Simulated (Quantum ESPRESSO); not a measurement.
# Bands by layer and vacuum level of monolayer T-PtSe2, strain -4 %, part 3 of 4

How far below the vacuum do the levels of monolayer T-PtSe2, strain -4 % lie, and where along the normal do they sit? Spin–orbit coupling is left out of the bands unless a step names it.

Quantum ESPRESSO 7.5; DFT, PBEsol, plane waves, ultrasoft GBRV pseudopotentials, scalar-relativistic.

So far, gap on the k-mesh (eV): step 3 (relaxation) 1.48.

**4. Self-consistent run**

The self-consistent run comes first.

Contents of scf.in:

```
&control
  calculation = 'scf'
  prefix = 'pes'
  outdir = './tmp'
  pseudo_dir = './pp'
  tprnfor = .true.
/
&system
  ibrav = 0
  nat = 3
  ntyp = 2
  ecutwfc = 40.0
  ecutrho = 200.0
  occupations = 'smearing'
  nbnd = 22
  smearing = 'fd'
  degauss = 0.00147
/
&electrons
  conv_thr = 1.8e-08
  mixing_beta = 0.3
  electron_maxstep = 120
  mixing_mode = 'local-TF'
/
ATOMIC_SPECIES
Se 78.9710 se_pbesol_v1.uspp.F.UPF
Pt 195.0840 pt_pbesol_v1.4.uspp.F.UPF
CELL_PARAMETERS angstrom
 3.575039730 0.000000000 0.000000000
 -1.787519860 3.096073780 0.000000000
 0.000000000 0.000000000 17.530997380
ATOMIC_POSITIONS crystal
Se 0.333333330 0.666666670 0.577839690
Pt 0.000000000 0.000000000 0.500000000
Se 0.666666670 0.333333330 0.422160310
K_POINTS automatic
12 12 1 0 0 0
```

Run with:

```console
OMP_NUM_THREADS=1 mpirun -n 4 pw.x -nk 4 -in scf.in > scf.out
```

Log:

```text
[banner, memory and clock lines left out]
Program PWSCF v.7.5 starts

          URL

     Message from routine setup:
     using ibrav=0 with symmetry is DISCOURAGED, use correct ibrav instead

     G-vector sticks info

     bravais-lattice index     =            0
     lattice parameter (alat)  =       6.7558  a.u.
     unit-cell volume          =    1309.4695 (a.u.)^3
     number of atoms/cell      =            3
     number of atomic types    =            2
     number of electrons       =        28.00
     number of Kohn-Sham states=           22
     kinetic-energy cutoff     =      40.0000  Ry
     charge density cutoff     =     200.0000  Ry
     scf convergence threshold =      1.8E-08
     mixing beta               =       0.3000
     number of iterations used =            8  local-TF  mixing
     Exchange-correlation= SLA  PW   PSX  PSC
                           (   1   4  10   8   0   0   0)

     celldm(1)=   6.755846  celldm(2)=   0.000000  celldm(3)=   0.000000
     celldm(4)=   0.000000  celldm(5)=   0.000000  celldm(6)=   0.000000

     crystal axes: (cart. coord. in units of alat)
               a(1) = (   1.000000   0.000000   0.000000 )
               a(2) = (  -0.500000   0.866025   0.000000 )
               a(3) = (   0.000000   0.000000   4.903721 )

     reciprocal axes: (cart. coord. in units 2 pi/alat)
               b(1) = (  1.000000  0.577351 -0.000000 )
               b(2) = (  0.000000  1.154701  0.000000 )
               b(3) = (  0.000000 -0.000000  0.203927 )

     PseudoPot. # 1 for Se read from file:
     ./pp/se_pbesol_v1.uspp.F.UPF
     Pseudo is Ultrasoft + core correction, Zval =  6.0
     Generated by new atomic code, or converted to UPF format
     Using radial grid of  877 points,  6 beta functions with:
                l(1) =   0
                l(2) =   0
                l(3) =   1
                l(4) =   1
                l(5) =   2
                l(6) =   2
     Q(r) pseudized with  8 coefficients,  rinner =    1.300   1.300   1.300
                                                       1.300   1.300

     PseudoPot. # 2 for Pt read from file:
     ./pp/pt_pbesol_v1.4.uspp.F.UPF
     Pseudo is Ultrasoft + core correction, Zval = 16.0
     Generated by new atomic code, or converted to UPF format
     Using radial grid of  985 points,  6 beta functions with:
                l(1) =   0
                l(2) =   0
                l(3) =   1
                l(4) =   1
                l(5) =   2
                l(6) =   2
     Q(r) pseudized with  8 coefficients,  rinner =    1.300   1.300   1.300
                                                       1.300   1.300

     atomic species   valence    mass     pseudopotential
     Se                6.00    78.97100     Se( 1.00)
     Pt               16.00   195.08400     Pt( 1.00)

     12 Sym. Ops., with inversion, found

   Cartesian axes

     site n.     atom                  positions (alat units)
         1        Se     tau(   1) = (  -0.0000000   0.5773500   2.8335646  )
         2        Pt     tau(   2) = (   0.0000000   0.0000000   2.4518605  )
         3        Se     tau(   3) = (   0.5000000   0.2886750   2.0701564  )

     number of k points=    19  Fermi-Dirac smearing, width (Ry)=  0.0015
                       cart. coord. in units 2pi/alat
        k(    1) = (   0.0000000   0.0000000   0.0000000), wk =   0.0138889
        k(    2) = (   0.0000000   0.0962251   0.0000000), wk =   0.0833333
        k(    3) = (   0.0000000   0.1924502   0.0000000), wk =   0.0833333
        k(    4) = (   0.0000000   0.2886753   0.0000000), wk =   0.0833333
        k(    5) = (   0.0000000   0.3849004   0.0000000), wk =   0.0833333
        k(    6) = (   0.0000000   0.4811254   0.0000000), wk =   0.0833333
        k(    7) = (   0.0000000  -0.5773505   0.0000000), wk =   0.0416667
        k(    8) = (   0.0833333   0.1443376   0.0000000), wk =   0.0833333
        k(    9) = (   0.0833333   0.2405627   0.0000000), wk =   0.1666667
        k(   10) = (   0.0833333   0.3367878   0.0000000), wk =   0.1666667
        k(   11) = (   0.0833333   0.4330129   0.0000000), wk =   0.1666667
        k(   12) = (   0.0833333   0.5292380   0.0000000), wk =   0.1666667
        k(   13) = (   0.1666667   0.2886753   0.0000000), wk =   0.0833333
        k(   14) = (   0.1666667   0.3849004   0.0000000), wk =   0.1666667
        k(   15) = (   0.1666667   0.4811254   0.0000000), wk =   0.1666667
        k(   16) = (   0.1666667   0.5773505   0.0000000), wk =   0.0833333
        k(   17) = (   0.2500000   0.4330129   0.0000000), wk =   0.0833333
        k(   18) = (   0.2500000   0.5292380   0.0000000), wk =   0.1666667
        k(   19) = (   0.3333333   0.5773505   0.0000000), wk =   0.0277778

     Dense  grid:    62537 G-vectors     FFT dimensions: (  32,  32, 150)

     Smooth grid:    44695 G-vectors     FFT dimensions: (  27,  27, 135)

     Initial potential from superposition of free atoms

     starting charge      27.4999, renormalised to      28.0000

     negative rho (up, down):  1.798E-01 0.000E+00
     Starting wfcs are   20 randomized atomic wfcs +    2 random wfcs

     per-process dynamical memory:    53.6 Mb

     Self-consistent Calculation

     iteration #  1     ecut=    40.00 Ry     beta= 0.30
     Davidson diagonalization with overlap
     ethr =  1.00E-02,  avg # of iterations =  8.4

     negative rho (up, down):  1.697E-01 0.000E+00

     total energy              =    -297.33425491 Ry
     estimated scf accuracy    <       1.96780401 Ry

     iteration #  2     ecut=    40.00 Ry     beta= 0.30
     Davidson diagonalization with overlap
     ethr =  7.03E-03,  avg # of iterations =  1.0

     negative rho (up, down):  1.610E-01 0.000E+00

     total energy              =    -297.11194137 Ry
     estimated scf accuracy    <       0.73229412 Ry

     iteration #  3     ecut=    40.00 Ry     beta= 0.30
     Davidson diagonalization with overlap
     ethr =  2.62E-03,  avg # of iterations =  2.0

     negative rho (up, down):  1.690E-01 0.000E+00

     total energy              =    -297.23408563 Ry
     estimated scf accuracy    <       0.00896287 Ry

     iteration #  4     ecut=    40.00 Ry     beta= 0.30
     Davidson diagonalization with overlap
     ethr =  3.20E-05,  avg # of iterations =  5.7

     negative rho (up, down):  1.761E-01 0.000E+00

     total energy              =    -297.23464216 Ry
     estimated scf accuracy    <       0.00442626 Ry

     iteration #  5     ecut=    40.00 Ry     beta= 0.30
     Davidson diagonalization with overlap
     ethr =  1.58E-05,  avg # of iterations =  2.0

     negative rho (up, down):  1.742E-01 0.000E+00

     total energy              =    -297.23494105 Ry
     estimated scf accuracy    <       0.00032207 Ry

     iteration #  6     ecut=    40.00 Ry     beta= 0.30
     Davidson diagonalization with overlap
     ethr =  1.15E-06,  avg # of iterations =  6.3

     negative rho (up, down):  1.721E-01 0.000E+00

     total energy              =    -297.23499047 Ry
     estimated scf accuracy    <       0.00010491 Ry

     iteration #  7     ecut=    40.00 Ry     beta= 0.30
     Davidson diagonalization with overlap
     ethr =  3.75E-07,  avg # of iterations =  5.8

     negative rho (up, down):  1.720E-01 0.000E+00

     total energy              =    -297.23501077 Ry
     estimated scf accuracy    <       0.00004035 Ry

     iteration #  8     ecut=    40.00 Ry     beta= 0.30
     Davidson diagonalization with overlap
     ethr =  1.44E-07,  avg # of iterations =  3.1

     negative rho (up, down):  1.704E-01 0.000E+00

     total energy              =    -297.23497502 Ry
     estimated scf accuracy    <       0.00006193 Ry

     iteration #  9     ecut=    40.00 Ry     beta= 0.30
     Davidson diagonalization with overlap
     ethr =  1.44E-07,  avg # of iterations =  6.7

     negative rho (up, down):  1.702E-01 0.000E+00

     total energy              =    -297.23498219 Ry
     estimated scf accuracy    <       0.00000324 Ry

     iteration # 10     ecut=    40.00 Ry     beta= 0.30
     Davidson diagonalization with overlap
     ethr =  1.16E-08,  avg # of iterations =  3.7

     negative rho (up, down):  1.701E-01 0.000E+00

     total energy              =    -297.23498357 Ry
     estimated scf accuracy    <       0.00000096 Ry

     iteration # 11     ecut=    40.00 Ry     beta= 0.30
     Davidson diagonalization with overlap
     ethr =  3.41E-09,  avg # of iterations =  2.5

     negative rho (up, down):  1.701E-01 0.000E+00

     total energy              =    -297.23498383 Ry
     estimated scf accuracy    <       0.00000007 Ry

     iteration # 12     ecut=    40.00 Ry     beta= 0.30
     Davidson diagonalization with overlap
     ethr =  2.39E-10,  avg # of iterations =  2.8

     negative rho (up, down):  1.702E-01 0.000E+00

     End of self-consistent calculation

          k = 0.0000 0.0000 0.0000 (  5539 PWs)   bands (ev):

   -53.6237 -53.5846 -53.5846 -15.1568 -13.3296  -6.3704  -6.0070  -6.0070
    -3.8054  -3.8054  -2.2294  -1.6551  -0.5094  -0.5094   2.4976   2.4976
     3.8712   4.5206   4.8065   4.9811   6.4391   6.8119

          k = 0.0000 0.0962 0.0000 (  5559 PWs)   bands (ev):

   -53.6235 -53.5859 -53.5849 -15.0697 -13.3252  -6.2820  -6.0472  -5.9608
    -3.9202  -3.8595  -2.4300  -1.5062  -0.6490  -0.5012   1.9150   2.3640
     4.0911   4.6582   5.0019   5.4994   6.6179   6.9057

          k = 0.0000 0.1925 0.0000 (  5586 PWs)   bands (ev):

   -53.6230 -53.5896 -53.5858 -14.8191 -13.3141  -6.1519  -5.9962  -5.8438
    -4.3416  -3.9616  -2.8571  -1.2204  -0.8801  -0.5682   0.9914   2.1213
     4.5460   4.9750   5.4992   5.9308   6.7960   7.1388

          k = 0.0000 0.2887 0.0000 (  5612 PWs)   bands (ev):

   -53.6222 -53.5946 -53.5871 -14.4403 -13.2999  -6.1986  -5.7219  -5.6476
    -5.0372  -3.9738  -3.1440  -1.4212  -1.1430  -0.8626   0.7411   2.0059
     4.9565   5.1911   5.6225   6.1053   7.0963   7.3452

          k = 0.0000 0.3849 0.0000 (  5602 PWs)   bands (ev):

   -53.6214 -53.5996 -53.5883 -14.0079 -13.2811  -6.4704  -5.6816  -5.6672
    -5.0152  -3.7765  -3.2274  -2.2816  -1.4159  -1.3791   1.2251   2.0403
     4.3185   5.8047   6.1217   6.3711   7.0167   7.7638

          k = 0.0000 0.4811 0.0000 (  5602 PWs)   bands (ev):

   -53.6208 -53.6032 -53.5892 -13.6606 -13.2413  -7.0552  -5.6736  -5.4538
    -4.7681  -3.3792  -3.1210  -2.9389  -1.9826  -1.9064   1.7339   2.1131
     3.9847   5.5467   6.7144   6.8587   7.7609   8.0168

          k = 0.0000-0.5774 0.0000 (  5566 PWs)   bands (ev):

   -53.6206 -53.6045 -53.5895 -13.5429 -13.1998  -7.3122  -5.6843  -5.1196
    -4.9159  -3.2618  -3.0432  -2.6225  -2.4457  -2.3865   1.9233   2.1451
     3.9580   5.3144   6.7959   7.5808   8.0603   8.2294

          k = 0.0833 0.1443 0.0000 (  5575 PWs)   bands (ev):

   -53.6231 -53.5884 -53.5856 -14.9007 -13.3175  -6.1135  -6.1011  -5.8801
    -4.0890  -4.0399  -2.7437  -1.2797  -0.8141  -0.5604   1.3534   2.0059
     4.4181   4.8766   5.3528   6.1912   6.7473   7.0641

          k = 0.0833 0.2406 0.0000 (  5589 PWs)   bands (ev):

[...]
4.9099   5.2473   5.9018   6.0617   7.1371   7.3132

          k = 0.0833 0.3368 0.0000 (  5589 PWs)   bands (ev):

[...]
5.0048   5.5864   5.9432   6.5293   7.1468   7.6418

          k = 0.0833 0.4330 0.0000 (  5613 PWs)   bands (ev):

[...]
4.4251   6.0916   6.4444   6.7478   7.4383   7.9875

          k = 0.0833 0.5292 0.0000 (  5618 PWs)   bands (ev):

[...]
4.2291   5.8041   6.9815   7.3994   8.0645   8.1230

          k = 0.1667 0.2887 0.0000 (  5599 PWs)   bands (ev):

[...]
5.4482   5.6356   6.0394   6.4919   7.3224   7.9589

          k = 0.1667 0.3849 0.0000 (  5577 PWs)   bands (ev):

[...]
5.3264   6.1039   6.2618   7.1774   7.5819   7.9811

          k = 0.1667 0.4811 0.0000 (  5592 PWs)   bands (ev):

[...]
4.9038   6.4231   7.0047   7.5032   7.9987   8.4251

          k = 0.1667 0.5774 0.0000 (  5602 PWs)   bands (ev):

   -53.6204 -53.6029 -53.5926 -13.4155 -13.2108  -6.9995  -5.9218  -5.1228
    -4.5999  -4.2935  -3.2410  -3.0898  -2.0300  -1.6788   1.1823   1.7080
     4.8048   6.4550   7.4404   7.7785   8.0487   8.4930

          k = 0.2500 0.4330 0.0000 (  5583 PWs)   bands (ev):

   -53.6206 -53.6008 -53.5933 -13.5041 -13.2706  -6.5185  -5.9607  -5.3494
    -4.7671  -4.6552  -2.9229  -2.8854  -2.1828  -1.1629   0.6736   1.7290
     5.4317   6.1840   7.0802   7.8909   8.2356   8.3095

          k = 0.2500 0.5292 0.0000 (  5609 PWs)   bands (ev):

   -53.6203 -53.6010 -53.5953 -13.3187 -13.2394  -6.6277  -6.0009  -5.5393
    -4.5725  -4.4681  -3.2713  -3.1697  -1.9346  -1.4730   0.8507   1.5028
     5.2499   6.7708   7.4623   8.1254   8.6863   8.8741

          k = 0.3333 0.5774 0.0000 (  5613 PWs)   bands (ev):

   -53.6202 -53.5986 -53.5986 -13.2397 -13.2397  -6.3050  -6.0322  -6.0322
    -4.4291  -4.4291  -3.3704  -3.3198  -1.6670  -1.6670   1.0900   1.0900
     5.2932   7.3742   7.3742   8.2200   8.8410   9.0994

     the Fermi energy is    -0.0704 ev

!    total energy              =    -297.23498390 Ry
     estimated scf accuracy    <       0.00000001 Ry
     smearing contrib. (-TS)   =      -0.00000000 Ry
     internal energy E=F+TS    =    -297.23498390 Ry

     The total energy is F=E-TS. E is the sum of the following terms:
     one-electron contribution =    -929.84549240 Ry
     hartree contribution      =     469.15591375 Ry
     xc contribution           =    -115.52082163 Ry
     ewald contribution        =     278.97541638 Ry

     convergence has been achieved in  12 iterations

     negative rho (up, down):  1.702E-01 0.000E+00

     Forces acting on atoms (cartesian axes, Ry/au):

     atom    1 type  1   force =     0.00000000    0.00000000    0.00263346
     atom    2 type  2   force =     0.00000000    0.00000000    0.00000000
     atom    3 type  1   force =     0.00000000    0.00000000   -0.00263346

     Total force =     0.003724     Total SCF correction =     0.000095

     XML data file, charge density, pseudopotentials, collected wavefunctions

                                        0.00s GPU  (     275 calls)
```

It took 20 s on 4 MPI ranks of Arm Neoverse V2, shared host; 80 s of CPU time.

This step gave:

```
free energy       : -4044.0880 eV
Fermi energy      : -0.07043 eV
gap on the k-mesh : 1.175 eV
```

**5. Planar potential and vacuum level**

pp.x writes the bare plus Hartree potential and average.x takes its planar mean, whose flat part in the vacuum is the vacuum level.

Contents of pp.in:

```
&inputpp
  prefix = 'pes'
  outdir = './tmp'
  filplot = 'v.dat'
  plot_num = 11
/
```

Contents of average.in:

```
1
v.dat
1.0
400
3
3.779
```

Run with:

```console
OMP_NUM_THREADS=1 pp.x -in pp.in > pp.out
OMP_NUM_THREADS=1 average.x < average.in > average.out
```

Log:

```text
[banner, memory and clock lines left out]
Program POST-PROC v.7.5 starts

          URL

     ./tmp/pes.save/

     IMPORTANT: XC functional enforced from input :
     Exchange-correlation= PBESOL
                           (   1   4  10   8   0   0   0)
     Any further DFT definition will be discarded
     Please, verify this is what you really want

     G-vector sticks info

     negative rho (up, down):  1.702E-01 0.000E+00

     Calling punch_plot, plot_num =  11
     Writing data to file  v.dat
     Message from routine chdens:
     namelist plot not found or invalid, exiting
```

Run time: 1.9 s. Hardware: 1 MPI rank.

Numbers from this step:

| Item | Value |
| --- | --- |
| ionisation potential, upper face | 5.424 eV |
| upper vacuum level less the lowest empty level (Kohn–Sham affinity) | 4.249 eV |
| ionisation potential, lower face | 5.424 eV |

From the valence-band maximum. The planar mean, electrostatic potential by z:

z (Å), planar mean, electrostatic potential (eV) and a bar from the least value:
```
        0        5.4 ##############################
        1        5.4 ##############################
        2        5.4 ##############################
        3        5.4 ##############################
        4        5.4 ##############################
        5        5.4 ##############################
        6        4.7 #############################
        7       -7.3 ##########
        8       -7.8 #########
        9      -13.4 
       10      -13.2 
       11        1.9 ########################
       12        5.2 ##############################
       13        5.4 ##############################
       14        5.4 ##############################
       15        5.4 ##############################
       16        5.4 ##############################
       17        5.4 ##############################
```

(Continued in part 4 of 4.)

[Logs are printed without paths, hosts, clocks, repeated set-up lines and the standing remarks that a program may print on its own settings, such as how far it seeks lower states.]

[Hosts, paths, dates, database ids (printed as entryN), source tags and the programs' standing remarks are cut or masked in the printed files.]

[Maps of the electrostatic potential energy from the unnamed code leave out the sawtooth potential of an applied field or a dipole correction, so their vacuum need not be flat; work functions include it.]
